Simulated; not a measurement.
# ThCo5 (P6/mmm) as a conductor: channels at the Fermi level, part 2 of 3

Wanted: the ballistic conductance of ThCo5 (P6/mmm) along low-index directions, as a figure of merit for narrow wires.

unnamed code; plane-wave DFT, PBEsol, PAW files, collinear spin; ballistic transport by layer matching (Landauer), zero bias.

So far. Step 2 (Ground state): The pressure of -6.9 GPa shows that this functional would shrink the cell, by an amount that the stiffness sets; the lattice is kept as given.

## (3) Current along the normal of (001)

The cell is set up so that its first two vectors span the (001) plane. A perfect crystal passes every channel, so the count of right-moving states at the Fermi level is the result. The mesh across the current, 18×18, is finer than the density's, because channels open and close sharply across the zone. Energies from -0.27 to 0.27 eV in steps of 0.036 eV cover the slope of the Fermi function at 300 K, so the program can form a conductance.

The input, input.yaml:

```yaml
crystal:
  lattice:
    - [4.949016867, 0.0, 0.0]
    - [-2.4745084335, 4.2859743306, 0.0]
    - [0.0, 0.0, 3.99216942]
  atoms:
    - { symbol: Th, position: [0.0, 0.0, 0.0] }
    - { symbol: Co, position: [0.6666666667, 0.3333333333, 0.0], spin: 2.0 }
    - { symbol: Co, position: [0.3333333333, 0.6666666667, 0.0], spin: 2.0 }
    - { symbol: Co, position: [0.5, 0.0, 0.5], spin: 2.0 }
    - { symbol: Co, position: [0.0, 0.5, 0.5], spin: 2.0 }
    - { symbol: Co, position: [0.5, 0.5, 0.5], spin: 2.0 }
magnetization:
  spin_polarized: true
hamiltonian:
  xc: pbesol
scf:
  occupations: { method: methfessel_paxton, width: 0.05 }
kpoints:
  mp_grid: { grid: [9, 9, 10] }
output:
  transmission:
    leads: [[0, 0]]
    kmesh: [18, 18]
    e_range: [-0.27, 0.27]
    de: 0.036
```

Run with:

```console
dft run input.yaml --threads 4 --pin off --max-ram 15360MiB --backend cpu --events-out ev --progress --plain --runs-dir out
```

Numbers of over 12 decimals in the logs are rounded to 6 here.

Output:

```text
[...]
Crystal: 6 atoms, lattice volume = 84.679 Å³
Basis set: ecut = 420 eV, 1675 PW (Γ)
Bands: 65, of which v1, the nominal top of the filled ones, is band 49 counted from 1 (48 counted from 0)
Symmetry: 24 space group operations
[...]
k-points: 72 of 810
[...]
Starting moments: Σ|m| = 10 μB on 5 of 6 sites
[...]
SCF iter   1: F=—  HF=-38524.180304 eV  |F-HF|=—  |Δ(HF+E_count)|=         —  Δρ=1.18e-1 (↑1.18e-1 ↓6.84e-2)  dr2=1.78e1  dr2_m=7.88e-1  M=7.345 μB ∫|m|=8.164 μB  β_m=0.30  ethr=3.10e-3  ⟨swp⟩=4.8  Hψ=27098  notcnv=0  defer=31
[...]
SCF iter  19: F=-38521.777197 eV  HF=-38521.777197 eV  |F-HF|=3.57e-8  |Δ(HF+E_count)|=   3.70e-9  S|Δr|=    0.00e0  Δρ=5.96e-6 (↑1.33e-6 ↓5.96e-6)  dr2=3.90e-8  dr2_m=4.29e-9  M=6.244 μB ∫|m|=7.668 μB  ethr=1.03e-10  ⟨swp⟩=8.0  Hψ=25423  notcnv=0
SCF 1 converged in 19 iterations: F = -38521.777197 eV  dr2 = 3.90e-8
[...]
transmission: 64 of 592 steps passed
transmission: 120 of 592 steps passed
[...]
transmission: 592 of 592 steps passed
[...]
SCF converged after 19 iterations
Magnetization: 6.2442 μB (51.6221 up, 45.3779 down)
Absolute magnetization: 7.6690 μB (∫|ρ↑−ρ↓|, with the PAW one-centre terms)
[...]
Per-site moments (μB) at R_I (Å): [(-0.184672, 1.178643), (1.316631, 1.012552), (1.316631, 1.012552), (1.434312, 1.012552), (1.434312, 1.012552), (1.434312, 1.012552)]
Free energy (F): -38521.777197 eV
[...]
Internal energy: -38521.777332 eV  (E = F + TS)
E sigma→0 (E₀):  -38521.777231 eV
Entropy (-TS):   0.000135 eV (0.023 meV/atom)
Fermi energy:    17.637343 eV
[...]
--- Band table (eV; the first three rows and the last of 144) ---
  k-point 0 ↑: bands = [... 45 lower, 16.4562, 16.4562, 17.3140, 17.3140, 17.3224, 17.6690, 18.6662, 18.6662, ... 12 higher]
  k-point 1 ↑: bands = [... 45 lower, 16.4600, 16.4600, 17.1936, 17.1936, 17.3225, 17.6916, 18.2096, 18.5969, ... 12 higher]
  k-point 2 ↑: bands = [... 45 lower, 16.4884, 16.4884, 16.8614, 16.8614, 17.2685, 17.3226, 17.7693, 18.3910, ... 12 higher]
  k-point 71 ↓: bands = [... 45 lower, 17.5932, 17.8088, 17.8088, 18.1333, 18.3568, 18.3568, 18.6357, 19.1607, ... 12 higher]
--- Transmission ---
  basis      : 187 plane waves across, 8 finite elements along
  points     : 37, standing for a mesh of 18 x 18
  filling    : by the input's occupations and mesh, since the crystals that have channels conduct as metals do. If one of these is a semiconductor, that mesh has misplaced its level
  energies   : 16 from -0.270000 to 0.270000 eV about the Fermi level, 0.036000 eV apart; the leads are filled to 0.000000 eV, and channels, transmission and decay are at 0.018000 eV
  crystal 0  : Th1Co5, at the sites [0, 0], period 3.9922 Å: whole cells are its period
    offset         : up to 0.0000 Å between an atom of the period and one for which it stands
    filled         : 4.4 meV over the level at which it is neutral
    channels       : 1.469136e0 up, 3.027778e0 down
    conductance    : 7.6659e14 S/m² at 300 K; may be off by some 0.1 % by where its bands' edges are placed, 2.9 % from the k-mesh, 1.4 % from the distance to neutral
    slowest decay  : 0.0496 /Å at (0.2778, 0.2778)
```

It took 17 min on 4 threads of Arm Neoverse V1, shared host; peak memory 0.87 GiB; 52 min of CPU time.

This step gave:

| Quantity | Value |
| --- | --- |
| free energy | -38521.7772 eV |
| Fermi energy | 17.64 eV |
| magnetization | 6.244 μB |
| absolute magnetization | 7.669 μB |
| site moments | -0.1847, 1.317, 1.317, 1.434, 1.434, 1.434 μB |
| cell area | 21.21 Å² |
| ballistic conductance of the lead | 7.67e14 S/m² |
| estimated errors of the lead's conductance | 0.1, 2.9, 1.4 % (band edges, k-mesh, distance from neutral) |
| lead conductance per cell | 2.099 G₀ |

Per spin. Open channels, zone mean against energy, zero at the Fermi level:

```csv
energy (eV),lead up,lead down
-0.270,1.39,2.16
-0.234,1.42,2.69
-0.198,1.50,2.62
-0.162,1.52,2.62
-0.126,1.55,2.03
-0.090,1.55,1.82
-0.054,1.50,2.00
-0.018,1.46,2.34
0.018,1.47,3.03
0.054,1.44,3.68
0.090,1.29,4.37
0.126,1.23,4.35
0.162,1.29,3.58
0.198,1.16,2.88
0.234,1.19,3.66
0.270,1.08,2.93
```

Open channels over k1 and k2. At -0.0180 eV from the Fermi level (the log's summary may quote the solved energy on the other side of it), spin up.

Values, 12 rows by 16 columns, each cell a mean:
```
2.00 2.00 2.00 1.41 0.30 0.00 1.56 2.00 2.00 1.85 1.56 1.85 1.67 1.67 1.67 1.37
2.00 2.00 1.78 1.33 0.96 0.67 1.19 1.33 1.41 2.00 2.00 1.85 1.30 1.00 1.00 1.89
0.00 0.30 1.22 1.00 1.19 1.33 1.33 1.33 1.30 1.15 1.11 0.00 0.74 1.33 1.07 1.89
1.19 0.00 0.33 1.00 1.56 2.00 1.48 1.33 1.96 1.52 0.89 0.37 0.00 1.33 1.74 1.96
2.00 2.00 1.67 1.00 1.56 1.33 1.78 2.59 2.52 1.41 1.56 1.19 1.37 1.89 2.00 1.41
2.00 2.00 1.67 1.00 1.56 1.78 1.93 3.78 3.33 2.96 1.78 1.85 1.30 1.22 1.85 2.00
1.96 1.74 2.00 1.70 1.15 1.44 1.41 1.63 3.33 3.04 1.67 1.44 1.44 1.00 1.78 2.00
1.96 1.74 2.00 1.41 0.48 0.78 1.26 1.63 1.93 1.33 1.44 1.81 1.44 1.00 0.74 0.67
0.22 1.78 1.22 1.22 0.30 0.00 1.04 1.04 1.67 1.67 1.67 1.67 1.30 1.00 0.74 0.07
1.41 1.78 1.00 1.15 1.33 1.33 1.85 1.70 1.00 1.00 1.00 1.00 1.00 1.00 1.78 1.41
1.96 1.59 1.33 1.33 1.33 1.78 1.74 1.96 2.00 2.00 1.33 0.00 0.74 1.78 2.00 2.00
1.96 1.74 2.00 1.41 0.67 1.56 1.74 1.96 2.00 2.00 1.78 0.74 0.00 1.33 2.00 2.00
```
Columns: k1 (b1) from -0.5 to 0.444; rows upwards: k2 (b2) from -0.5 to 0.444.

Open channels over k1 and k2. At -0.0180 eV from the Fermi level (the log's summary may quote the solved energy on the other side of it), spin down.

Ten even steps from '0' (1.00) to '9' (7.00):
```
131103011311111111
111013310111135531
110333333301115551
501351111531051551
533313111313335131
103311000011330111
111311000001131111
110311008800113011
131353008980035313
111031100880011301
111113110000011311
111103311000011330
513153331311131333
515515013511115310
115551110333333301
113553111101331011
111111111311030113
111155111111155111
```
Columns: k1 (b1) from -0.5 to 0.444; rows upwards: k2 (b2) from -0.5 to 0.444.

Spin up, k parallel (0, 0); listed up to 1.5 Å⁻¹. The Im kz of the slowest decaying states by energy, zero at the Fermi level:

```
energy (eV)  decay 1 (Å⁻¹)  decay 2 (Å⁻¹)  decay 3 (Å⁻¹)  decay 4 (Å⁻¹)
     -0.270          0.104          0.311          0.581          0.745
     -0.234          0.134          0.309          0.621          0.687
     -0.198          0.158          0.307          0.625          0.665
     -0.162          0.179          0.303          0.558          0.711
     -0.126          0.197          0.300          0.487          0.756
     -0.090          0.214          0.295          0.413          0.768
     -0.054          0.230           0.29          0.335          0.762
     -0.018          0.244          0.247          0.284          0.757
      0.018          0.125          0.258          0.277          0.751
      0.054          0.270          0.271          0.746          0.880
      0.090          0.262          0.283          0.741          0.886
      0.126          0.253          0.295          0.737          0.888
      0.162          0.242          0.306          0.732          0.890
      0.198          0.231          0.317          0.727          0.891
      0.234          0.219          0.327          0.723          0.892
      0.270          0.205          0.337          0.719          0.893
```

Spin down, k parallel (0, 0); listed up to 1.5 Å⁻¹. The Im kz of the slowest decaying states by energy, zero at the Fermi level:

```
energy (eV)  decay 1 (Å⁻¹)  decay 2 (Å⁻¹)  decay 3 (Å⁻¹)  decay 4 (Å⁻¹)
     -0.270          0.133          0.287          0.489          0.573
     -0.234          0.315          0.449          0.550          0.586
     -0.198          0.341          0.403          0.517          0.600
     -0.162         0.0798         0.0819          0.346          0.364
     -0.126          0.123          0.271          0.350          0.387
     -0.090          0.142          0.153          0.377          0.408
     -0.054          0.149          0.391          0.428          0.679
     -0.018          0.147          0.397          0.447          0.700
      0.018          0.136          0.396          0.466          0.708
      0.054          0.107          0.388          0.484          0.716
      0.090          0.371          0.501          0.723          0.765
      0.126          0.174          0.336          0.518          0.731
      0.162          0.244          0.265          0.535          0.739
      0.198         0.0527          0.260          0.270          0.324
      0.234         0.0867          0.314          0.358          0.369
      0.270          0.111          0.350          0.406          0.406
```

The program's largest error estimate for it is 2.9 %, from the k-mesh.

By hand: G/A = G0 N/A = 7.748×10⁻⁵ S × 2.099 / 21.21×10⁻²⁰ m² = 0.767×10¹⁵ S/m², with N the thermal mean of the channels per spin.

## (4) Current along the normal of (100)

The cell is set up so that its first two vectors span the (100) plane. A perfect crystal passes every channel, so the count of right-moving states at the Fermi level is the result.

System of this step: ThCo5. Symmetry: P6/mmm, No. 191, hexagonal system. Conventional cell: a = 4.949 Å, b = 4.949 Å, c = 3.992 Å, α = 90.00°, β = 90.00°, γ = 120.00°. Th has 18 Co at 2.86 to 3.18 Å nearest. Nearest to Co lie 8 Co at 2.45 to 2.47 Å and 4 Th at 3.18 Å. Co has 9 Co at 2.45 to 2.86 Å and 3 Th at 2.86 Å nearest. Nearest to Co lie 8 Co at 2.45 to 2.47 Å and 4 Th at 3.18 Å. built on the (1 0 0) plane. Farther neighbours are not listed.

The input, input.yaml:

```yaml
crystal:
  lattice:
    - [4.949016867, 0.0, 0.0]
    - [0.0, 3.99216942, 0.0]
    - [0.0, 0.0, 8.5719486612]
  atoms:
    - { symbol: Th, position: [0.0, 0.0, 0.0] }
    - { symbol: Co, position: [0.5, 0.5, 0.0], spin: 2.0 }
    - { symbol: Co, position: [0.5, 0.0, 0.1666666667], spin: 2.0 }
    - { symbol: Co, position: [0.25, 0.5, 0.25], spin: 2.0 }
    - { symbol: Co, position: [0.75, 0.5, 0.25], spin: 2.0 }
    - { symbol: Co, position: [0.0, 0.0, 0.3333333333], spin: 2.0 }
    - { symbol: Th, position: [0.5, 0.0, 0.5] }
    - { symbol: Co, position: [0.0, 0.5, 0.5], spin: 2.0 }
    - { symbol: Co, position: [0.0, 0.0, 0.6666666667], spin: 2.0 }
    - { symbol: Co, position: [0.25, 0.5, 0.75], spin: 2.0 }
    - { symbol: Co, position: [0.75, 0.5, 0.75], spin: 2.0 }
    - { symbol: Co, position: [0.5, 0.0, 0.8333333333], spin: 2.0 }
magnetization:
  spin_polarized: true
hamiltonian:
  xc: pbesol
scf:
  occupations: { method: methfessel_paxton, width: 0.05 }
kpoints:
  mp_grid: { grid: [8, 10, 5] }
output:
  transmission:
    leads: [[0, 0]]
    kmesh: [16, 18]
    e_range: [-0.27, 0.27]
    de: 0.036
```

Output:

```text
[...]
Crystal: 12 atoms, lattice volume = 169.359 Å³
Basis set: ecut = 420 eV, 3325 PW (Γ)
Bands: 129, of which v1, the nominal top of the filled ones, is band 97 counted from 1 (96 counted from 0)
Symmetry: 16 space group operations
[...]
k-points: 90 of 400
[...]
Starting moments: Σ|m| = 20 μB on 10 of 12 sites
[...]
SCF iter   1: F=—  HF=-77048.240500 eV  |F-HF|=—  |Δ(HF+E_count)|=         —  Δρ=1.18e-1 (↑1.18e-1 ↓6.74e-2)  dr2=3.50e1  dr2_m=1.61e0  M=14.659 μB ∫|m|=16.302 μB  β_m=0.30  ethr=3.10e-3  ⟨swp⟩=4.3  Hψ=65879  notcnv=0  defer=76
[...]
SCF iter  21: F=-77043.556770 eV  HF=-77043.556770 eV  |F-HF|=5.33e-8  |Δ(HF+E_count)|=   6.62e-9  S|Δr|=    0.00e0  Δρ=5.10e-6 (↑1.71e-6 ↓5.10e-6)  dr2=5.88e-8  dr2_m=6.19e-9  M=12.526 μB ∫|m|=15.363 μB  ethr=5.15e-11  ⟨swp⟩=7.0  Hψ=72118  notcnv=0
SCF 1 converged in 21 iterations: F = -77043.556770 eV  dr2 = 5.88e-8
[...]
transmission: 306 of 3060 steps passed
transmission: 612 of 3060 steps passed
[...]
transmission: 3060 of 3060 steps passed
[...]
SCF converged after 21 iterations
Magnetization: 12.5256 μB (103.2628 up, 90.7372 down)
Absolute magnetization: 15.3638 μB (∫|ρ↑−ρ↓|, with the PAW one-centre terms)
[...]
Per-site moments (μB) at R_I (Å): [(-0.184125, 1.178643), (1.438397, 1.012552), (1.317336, 1.012552), (1.439384, 1.012552), (1.439384, 1.012552), (1.317336, 1.012552), (-0.184125, 1.178643), (1.438397, 1.012552), (1.317336, 1.012552), (1.439384, 1.012552), (1.439384, 1.012552), (1.317336, 1.012552)]
Free energy (F): -77043.556770 eV
[...]
Internal energy: -77043.557680 eV  (E = F + TS)
E sigma→0 (E₀):  -77043.556998 eV
Entropy (-TS):   0.000910 eV (0.076 meV/atom)
Fermi energy:    17.635046 eV
Step filling:    the computed levels leave a gap of 0.0001 eV = 0.0 smearing widths at the electron count; against every level under it full and every level over it empty, smearing changes F+E_penalty+E_count by +0.407 meV and its σ→0 estimate by +0.180 meV
[...]
--- Band table (eV; the first three rows and the last of 180) ---
  k-point 0 ↑: bands = [... 93 lower, 16.4522, 16.4535, 16.4629, 16.5592, 17.3117, 17.3129, 17.3132, 17.3190, ... 28 higher]
  k-point 1 ↑: bands = [... 93 lower, 16.4316, 16.4398, 16.4481, 16.5940, 17.1386, 17.2035, 17.3118, 17.3130, ... 28 higher]
  k-point 2 ↑: bands = [... 93 lower, 16.3981, 16.4085, 16.5853, 16.7304, 16.7511, 16.9159, 17.0052, 17.3121, ... 28 higher]
  k-point 89 ↓: bands = [... 93 lower, 17.7571, 17.8970, 17.8970, 18.0449, 18.0449, 18.1298, 18.1298, 18.4718, ... 28 higher]
--- Transmission ---
  basis      : 173 plane waves across, 17 finite elements along
  points     : 90, standing for a mesh of 16 x 18
[...]
crystal 0  : Co10Th2, at the sites [0, 0], period 8.5719 Å: whole cells are its period
[...]
filled         : 1.1 meV over the level at which it is neutral
    channels       : 1.298611e0 up, 1.704861e0 down
[...]
slowest decay  : 0.0111 /Å at (0.1875, 0.2222)
```

It took 1.7 h on 4 threads; peak memory 2.8 GiB; 3.3 h of CPU time.

This step gave:

```
free energy                                : -77043.5568 eV
energy at zero smearing                    : -77043.5570 eV
magnetization                              : 12.53 μB
absolute magnetization                     : 15.36 μB
cell area                                  : 19.76 Å²
ballistic conductance of the lead          : 5.90e14 S/m²
estimated errors of the lead's conductance : 0.1, 7.7, 0.2 % (band edges, k-mesh, distance from neutral)
lead conductance per cell                  : 1.505 G₀
```

Per spin. Table of open channels, zone mean by energy, zero at the Fermi level:

| energy (eV) | lead up | lead down |
| --- | --- | --- |
| -0.270 | 1.23 | 2.42 |
| -0.234 | 1.26 | 2.62 |
| -0.198 | 1.25 | 2.96 |
| -0.162 | 1.30 | 2.77 |
| -0.126 | 1.32 | 2.31 |
| -0.090 | 1.32 | 1.59 |
| -0.054 | 1.34 | 1.49 |
| -0.018 | 1.35 | 1.42 |
| 0.018 | 1.30 | 1.70 |
| 0.054 | 1.20 | 2.37 |
| 0.090 | 1.20 | 2.30 |
| 0.126 | 1.13 | 2.84 |
| 0.162 | 1.18 | 2.24 |
| 0.198 | 1.09 | 1.92 |
| 0.234 | 0.962 | 2.48 |
| 0.270 | 0.809 | 2.12 |

Open channels over k1 and k2. At -0.0180 eV from the Fermi level (the log's summary may quote the solved energy on the other side of it), spin up.

Ten even steps from '_' (0.00) to '@' (4.00):
```
__++::::::::++++::++++::::::::++
++::::::::::::::++::::::::::::::
++++++++::::::++++++::::::++++++
++++++++__::::++++++::::__++++++
++++++++++__::++++++::__++++++++
++++++::::::____++____::::::++++
++++++::::::::::::::::::::::++++
____++::::::::::++::::::::::++__
____++::::::::::++::::::::::++__
____++::::::::::++::::::::::++__
++++++::::::::::::::::::::::++++
++++++::::::____++____::::::++++
++++++++++__::++++++::__++++++++
++++++++__::::++++++::::__++++++
++++++++::::::++++++::::::++++++
++::::::::::::::++::::::::::::::
__++::::::::++++::++++::::::::++
__++::::++++@@######@@++++::::++
```
Columns: k1 (b1) from -0.5 to 0.438; rows upwards: k2 (b2) from -0.5 to 0.444.

Open channels over k1 and k2. At -0.0180 eV from the Fermi level (the log's summary may quote the solved energy on the other side of it), spin down.

Ten even steps from '_' (0.00) to '@' (8.00):
```
__......::::::..::..::::::......
__....__::::____..____::::__....
::..____::::____..____::::____..
::______::____::::::____::______
::______::______________::______
________::__::......::__::______
::::::----::----::----::----::::
__..::__----::::::::::----__::..
::::--++++******%%******++++--::
__..::__----::::::::::----__::..
::::::----::----::----::----::::
________::__::......::__::______
::______::______________::______
::______::____::::::____::______
::..____::::____..____::::____..
__....__::::____..____::::__....
__......::::::..::..::::::......
++++::++::::::**@@**::::::++::++
```
Columns: k1 (b1) from -0.5 to 0.438; rows upwards: k2 (b2) from -0.5 to 0.444.

Spin up, k parallel (0, 0); listed up to 1.5 Å⁻¹. The Im kz of the slowest decaying states by energy, zero at the Fermi level:

| energy (eV) | decay 1 (Å⁻¹) | decay 2 (Å⁻¹) | decay 3 (Å⁻¹) | decay 4 (Å⁻¹) |
| --- | --- | --- | --- | --- |
| -0.270 | 0.0750 | 0.0895 | 0.138 | 0.659 |
| -0.234 | 0.0964 | 0.106 | 0.118 | 0.650 |
| -0.198 | 0.0608 | 0.113 | 0.141 | 0.642 |
| -0.162 | 0.127 | 0.160 | 0.624 | 0.634 |
| -0.126 | 0.139 | 0.176 | 0.604 | 0.626 |
| -0.090 | 0.149 | 0.191 | 0.589 | 0.619 |
| -0.054 | 0.158 | 0.204 | 0.576 | 0.612 |
| -0.018 | 0.166 | 0.216 | 0.566 | 0.606 |
| 0.018 | 0.174 | 0.227 | 0.556 | 0.600 |
| 0.054 | 0.0314 | 0.180 | 0.238 | 0.548 |
| 0.090 | 0.0515 | 0.186 | 0.248 | 0.541 |
| 0.126 | 0.0643 | 0.191 | 0.257 | 0.534 |
| 0.162 | 0.0738 | 0.195 | 0.265 | 0.528 |
| 0.198 | 0.0812 | 0.199 | 0.274 | 0.522 |
| 0.234 | 0.0871 | 0.202 | 0.281 | 0.517 |
| 0.270 | 0.0918 | 0.205 | 0.289 | 0.512 |

Spin down, k parallel (0, 0); listed up to 1.5 Å⁻¹. The Im kz of the slowest decaying states by energy, zero at the Fermi level:

```csv
energy (eV),decay 1 (Å⁻¹),decay 2 (Å⁻¹),decay 3 (Å⁻¹),decay 4 (Å⁻¹)
-0.270,0.0921,0.205,0.262,0.332
-0.234,0.0808,0.182,0.253,0.256
-0.198,0.0496,0.126,0.144,0.175
-0.162,0.0137,0.164,0.220,0.386
-0.126,0.0279,0.0611,0.179,0.195
-0.090,0.0909,0.104,0.158,0.182
-0.054,0.0251,0.0796,0.0948,0.175
-0.018,0.161,0.228,0.388,0.517
0.018,0.0802,0.136,0.263,0.400
0.054,0.0875,0.134,0.292,0.412
0.090,0.0571,0.161,0.316,0.424
0.126,0.0902,0.176,0.208,0.336
0.162,0.0876,0.183,0.335,0.355
0.198,0.0336,0.0752,0.0827,0.184
0.234,0.121,0.130,0.148,0.178
0.270,0.152,0.160,0.167,0.192
```

The ballistic conductance of the lead is 5.9e14 S/m², 23 % under the 7.7e14 S/m² of the last finished run.

(Continued in part 3 of 3.)

[Logs are printed without paths, hosts, clocks, repeated set-up lines and the standing remarks that a program may print on its own settings, such as how far it seeks lower states.]

[Hosts, paths, dates, database ids (printed as entryN), source tags and the programs' standing remarks are cut or masked in the printed files.]
